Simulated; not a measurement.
# F_i (4-fold void) (−1) in a 72-atom cell of ZnF2 (P4_2/mnm), part 2 of 2

Aim: the structure, spin and electronic states of F_i (4-fold void) in ZnF2 (P4_2/mnm) with charge −1. The model is a cell of 72 host atoms with 1 F put in.

Plane-wave PAW DFT, PBEsol; relaxation and single points of a defect supercell at fixed charge in a uniform background.

So far: Set-up; Relaxing the atoms, PBEsol.

## 3. Levels and charges at this geometry

Level of this step: plane-wave PAW DFT, PBEsol; single point of a charged defect supercell on the structure relaxed with PBEsol.

Defect states can disperse in a cell of this size, so the energy is taken again at a 2×2×2 shifted mesh, on the relaxed structure. This run also reports how far each state near the gap is spread.

The sampling is now a 2×2×2 shifted mesh.

Contents of qm1.point/input.yaml:

```yaml
crystal:
  checkpoint: "../qm1.relax.run"
  host: checkpoint
total_charge: -1
basis:
  ecutwfc: 420
  xc_grid: 2
hamiltonian:
  xc: pbesol
kpoints:
  mp_grid: { grid: [2, 2, 2], shift: [0.5, 0.5, 0.5] }
scf:
  occupations: { method: fermi_dirac, width: 0.01 }
  max_iter: 60
output:
  forces: true
  eigenvalues: true
  charged_corrections:
    epsilon: [2.57, 2.57, 2.68]
    static_epsilon: [8.79, 8.79, 6.75]
    defect_position: [0.25, 0.0, 0.25]
  eigenstates: { localisation: true }
  populations: true
  band_densities: [{ bands: [v1, v1] }, { bands: [c1, c1] }]
  write_density: true
  write_potential: true
  volumetric_format: npy
  elf: true
checkpoint:
  read: "../qm1.relax.run"
  write: "../qm1.point.run"
  compress: false
  write_wavefunctions: false
  write_every: 100000
```

Started as:

```bash
$ dft run input.yaml --threads 4 --pin off --max-ram 7536MiB --backend cpu --events-out ev --progress --plain --runs-dir out
```

Numbers of over 12 decimals in the logs are rounded to 6 here.

What it wrote:

```text
[...]
crystal.checkpoint: the structure is that of <dir>, a `relax` run, at its step 8: its result, under pbesol at a charge of -1 e; 73 atoms read, 0 with a starting moment; crystal.structure_sha256 for this input is
[...]
Crystal: 73 atoms, lattice volume = 835.407 Å³
Basis set: ecut = 420 eV, 16327 PW (Γ), exchange–correlation on 128×128×128 points (8 copies of the dense FFT grid, shifted against one another)
Bands: 389, of which v1, the nominal top of the filled ones, is band 316 counted from 1 (315 counted from 0)
Symmetry: 1 space group operations
[...]
k-points: 4 of 8 (time reversal used)
[...]
Stability of the state it starts from, as read at its close in the unpolarized treatment: not read negative (Ritz values of 1 − χ₀K, real part plus size of imaginary part, from 0.99 to 1.5, by its mixing steps under no symmetry)
[...]
iter 1 solved again at ethr=7.16e-8 eV; its pass at ethr=3.10e-3 eV (dr2=4.52e-4 eV) is discarded
[...]
SCF iter   4: F=-117986.555149 eV  HF=-117986.555149 eV  |F-HF|=7.16e-9  |Δ(HF+E_count)|=   1.61e-7  Δρ=1.50e-6  dr2=1.90e-8  ethr=1.58e-11  ⟨swp⟩=7.5  Hψ=10160  notcnv=0
SCF 1 converged in 4 iterations: F = -117986.555149 eV  dr2 = 1.90e-8
[...]
SCF converged after 4 iterations
Free energy (F): -117986.555149 eV
[...]
Internal energy: -117986.555149 eV  (E = F + TS)
E sigma→0 (E₀):  -117986.555149 eV
Fermi energy:    5.686922 eV
[...]
--- Forces (eV/Å), atoms counted from 1 ---
  atom   1  Zn    -0.00033736     0.00381085    -0.00075765
  atom   2  Zn     0.00006488    -0.00200460     0.00121926
  [... 1 atom left out ...]
  atom   4  F     -0.00505344     0.00469476    -0.00363313
  atom   5  F      0.00114914    -0.00082416     0.00451746
  [... 2 atoms left out ...]
  atom   8  Zn    -0.00515973    -0.00378443     0.00118197
  [... 2 atoms left out ...]
  atom  11  F      0.00203907     0.00380721    -0.00521616
  [... 7 atoms left out ...]
  atom  19  Zn    -0.00493257     0.01000415     0.00970539
  [... 4 atoms left out ...]
  atom  24  F      0.00171698     0.00122366    -0.00386706
  [... 2 atoms left out ...]
  atom  27  F     -0.00496432    -0.00410154     0.00021626
  [... 16 atoms left out ...]
  atom  44  Zn     0.00069040    -0.00148763     0.00683899
  [... 28 atoms left out ...]
  atom  73  F      0.00239316    -0.01618910    -0.00619040
  max |Σ_I F_I| component: 1.27e-5 eV/Å
[...]
F Makov-Payne    = n/a  (the rows are of the electrons' constant alone; dft place-levels tells what screens the charge)
[...]
--- Band table (eV) ---
[...]
[... further k-points left out ...]
--- Löwdin populations: 73 sites ---
  site symbol       q [e]
     0     Zn     10.4700
     1     Zn     10.4685
  [... 1 atom left out ...]
     3      F      7.6966
     4      F      7.7052
  [... 2 atoms left out ...]
     7     Zn     10.4751
  [... 2 atoms left out ...]
    10      F      7.6950
  [... 7 atoms left out ...]
    18     Zn     10.4787
  [... 4 atoms left out ...]
    23      F      7.6980
  [... 2 atoms left out ...]
    26      F      7.6981
  [... 16 atoms left out ...]
    43     Zn     10.4760
  [... 28 atoms left out ...]
    72      F      7.7127
  spilling = 0.005074 (of n_electrons = 632.000000)
--- Band densities, each state counted as filled ---
  window                                       electrons  max residual (eV)  cut levels
  bands: [v1, v1]                               2.000000             1.3e-9           0
  bands: [c1, c1]                               2.000000             1.8e-5           0
```

Run time: 2.6 min. Hardware: 4 threads of Arm Neoverse V1, shared host; peak memory 5.2 GiB; 10 min of CPU time.

The column dr2 measures how far the density is from self-consistency, as an energy; F and HF (Harris–Foulkes) agree once it is small.

Under PBEsol at a 2×2×2 shifted mesh the largest force component on this structure is 0.02 eV/Å.

From eigenstates.tsv, first k-point; energies on the run's zero. The participation number counts the atoms that a state is spread over, of 73; bands count from 0.

```
spin  band  energy (eV)  occupation  participation  largest share on  share
both   310        3.467        2.00           37.8               F73   0.09
both   311        3.495        2.00           38.1               F24   0.07
both   312        3.522        2.00           39.6               F73   0.10
both   313        3.549        2.00           54.7              Zn61   0.04
both   314        3.567        2.00           34.5               F73   0.11
both   315        3.594        2.00            9.3               F73   0.25
both   316        7.774        0.00           70.1               Zn1   0.02
both   317        9.068        0.00           67.8              Zn44   0.03
both   318        9.108        0.00           67.3              Zn13   0.02
both   319        9.194        0.00           69.7              Zn37   0.02
both   320        9.998        0.00           68.1              Zn49   0.02
```

Under PBEsol at the first k-point of a 2×2×2 shifted mesh, the highest filled state is spread over 9 of 73 atoms, and the lowest empty one, 4.18 eV above it, is spread over 70 of 73 atoms.

Valence electrons by atom (Löwdin), nearest atoms first, with the excess over far atoms of the same element, which can also hold differences between inequivalent host sites (the log counts sites from 0):

```
atom  distance from the centre (Å)  electrons  excess
 F73                          0.35      7.713   0.006
 Zn8                          2.21     10.475   0.009
  F4                          2.22      7.697  -0.010
 F11                          2.23      7.695  -0.012
Zn44                          2.24     10.476   0.010
Zn19                          2.29     10.479   0.013
 Zn1                          2.45     10.470   0.004
 F24                          2.47      7.698  -0.009
```

Smooth density of the highest filled band in the ac plane at fractional y = 1.000, through the centre, with atoms of Zn and F within 0.45 Å of it.

Ten steps, logarithmic in the rise over the least value, from '0' (0.00 × 1e-1 Å⁻³) to '9' (8.93 × 1e-1 Å⁻³), each cell a mean:
```
30000000000012100000000003
00000000000000000000000000
00000000000000000000000000
00000000000000000000000000
00000000000000000000000000
00000000000000000000000000
10000000000000000000000001
42000000000012000000000003
41000000000011000000000003
10000000000000000000000000
00000000000000000000000000
00000000000000000000000000
00000000000000000000000000
00000000000000000000000000
11000000000011000000000000
44100101100354100000000002
44203562200353000000000002
01014895200000000000000000
00014784000000000000000000
00002331000000000000000000
00000110000000000000000000
00000000000000000000000000
10000000000001000000000000
31000000000023100000000003
```
Columns run along a (9.4 Å), rows up along c (9.4 Å). Atoms in or near the plane, at fractional coordinates: Zn at (0.99, 0.99), Zn at (0.03, 0.32), Zn at (0.00, 0.66), Zn at (0.50, 0.00), Zn at (0.47, 0.33), Zn at (0.50, 0.66), F at (0.25, 0.26).

Smooth density of the lowest empty band in the ac plane at fractional y = 1.000, through the centre, with atoms of Zn and F within 0.45 Å of it.

Ten even steps from '0' (-5.51 × 1e-3 Å⁻³) to '9' (6.67 × 1e-3 Å⁻³), each cell a mean:
```
37876555568952697655556873
99765555556899986555556789
87555555555678765555555568
65444555544566554555555556
66545555555566554555555556
98655555556788765555555678
79865555567987886555556798
06976555568830687655556883
26876555568842787655556884
88765555567898876555556788
87655555555678655555555567
66545555544566544455554456
66555555555566544455554456
98765555556788765555555568
99976555568978976555555689
13886444578504986555555798
12785576568615986555555798
88875698568989975555555689
88765565456788655555555567
66655444455666544455554456
66655555555676554555555556
87765555556788765555555668
78865555567987887655556788
16876555568830597655556872
```
Columns run along a (9.4 Å), rows up along c (9.4 Å). Atoms in or near the plane, at fractional coordinates: Zn at (0.99, 0.99), Zn at (0.03, 0.32), Zn at (0.00, 0.66), Zn at (0.50, 0.00), Zn at (0.47, 0.33), Zn at (0.50, 0.66), F at (0.25, 0.26).

Valence density in the ac plane at fractional y = 1.000, through the centre, with atoms of Zn and F within 0.45 Å of it. It is the smooth field of the valence electrons, not physical close to the nuclei.

Ten steps, logarithmic in the rise over the least value, from '_' (0 e/Å³) to '@' (32 e/Å³), each cell a mean:
```
%%++..______________..--##%%**::______________..==%%
==::..________________..----::..______________..::--
......______________............________________....
__......____________....____......____________....__
__......____________....____......____________....__
......________________..........________________....
++--..______________..::++++--..________________::==
@@**::______________..==%%@@**::______________..==%%
@@**::______________..--##%%++::______________..--##
==::..________________..--==::..________________::--
......______________..............____________......
____....__________......____..::::..________........
____....__________......____........________........
......______________............________________....
====::..____________..--++==::__________________..::
%%%%==......::::....::**@@##--..________________..==
@@%%++....--++==::..::**@@##--..________________..==
====::..::==**++--....--==--..__________________..::
......__..--++==::____..........________________....
__________......____________......____________......
____________________________......____________......
....__________________..........________________....
++--..________________::==++==..______________..::++
@@++..______________..--%%@@##::______________..++@@
```
Columns run along a (9.4 Å), rows up along c (9.4 Å). Atoms in or near the plane, at fractional coordinates: Zn at (0.99, 0.99), Zn at (0.03, 0.32), Zn at (0.00, 0.66), Zn at (0.50, 0.00), Zn at (0.47, 0.33), Zn at (0.50, 0.66), F at (0.25, 0.26).

From the caveats of place-levels on the PBEsol run of this state at a 2×2×2 shifted mesh, each cut to its opening words:

- charge −1: it parts from the run at its places by a charge that spreads by about 4.3 Å along one vector (1.6 Å or more is wide), by its potential at epsilon [2.57, 2.57, [...]
- charge −1: its displacements don't fall off away from the defect: farther atoms stand 0.072 Å off the host's places

## 4. Results

| Property | Result |
| --- | --- |
| charge | −1 |
| total moment | none, the run has no spin polarisation |
| energy gained in the first finished relaxation of this state as set up | 5.97 eV, from the start as set up |
| largest displacement from the places given at the start | 0.76 Å |
| neighbours of F73 | Zn 2.04, Zn 2.18, Zn 2.23, F 2.35, F 2.38, F 2.45, F 2.47 Å |
| highest filled state at the first k-point | spread over 9 of 73 atoms |
| lowest empty state at the first k-point | 4.18 eV above it, spread over 70 of 73 atoms |

**Reading.** At charge −1 the cell relaxes by 5.97 eV from its start (a figure that depends in part on that start) in its first finished relaxation; after the last one (PBEsol) atoms stand up to 0.76 Å from the places given at the start; at the first k-point the highest filled state is spread over 9 of 73 atoms and the lowest empty one lies 4.18 eV above it. place-levels (PBEsol) holds charge −1 at 0 μB, and puts (0/−1) at 0.27 eV above the valence top, with a gap of 3.45 eV. The energy fell by 5.970 eV from the randomly displaced start; against the sites as typed, F27 ends farthest off, by 0.76 Å, once the mean shift is taken out. Against a neutral run at the same places, place-levels reads the difference in charge as wide (4.28 Å where it is widest against the cell, wide from 1.63 Å); the carrier so read can be that of either run. Keep in mind: PBEsol makes the gap too small and tends to spread out bound carriers.

[Logs are printed without paths, hosts, clocks, repeated set-up lines and the standing remarks that a program may print on its own settings, such as how far it seeks lower states.]

[Hosts, paths, dates, database ids (printed as entryN), source tags and the programs' standing remarks are cut or masked in the printed files.]

[A defect's name tells the site on which it was built; relaxed atoms can leave that site.]

[For some hosts the program warned that the k-mesh of the response run may be too coarse for force constants and the static dielectric constant; such warnings are not shown here.]
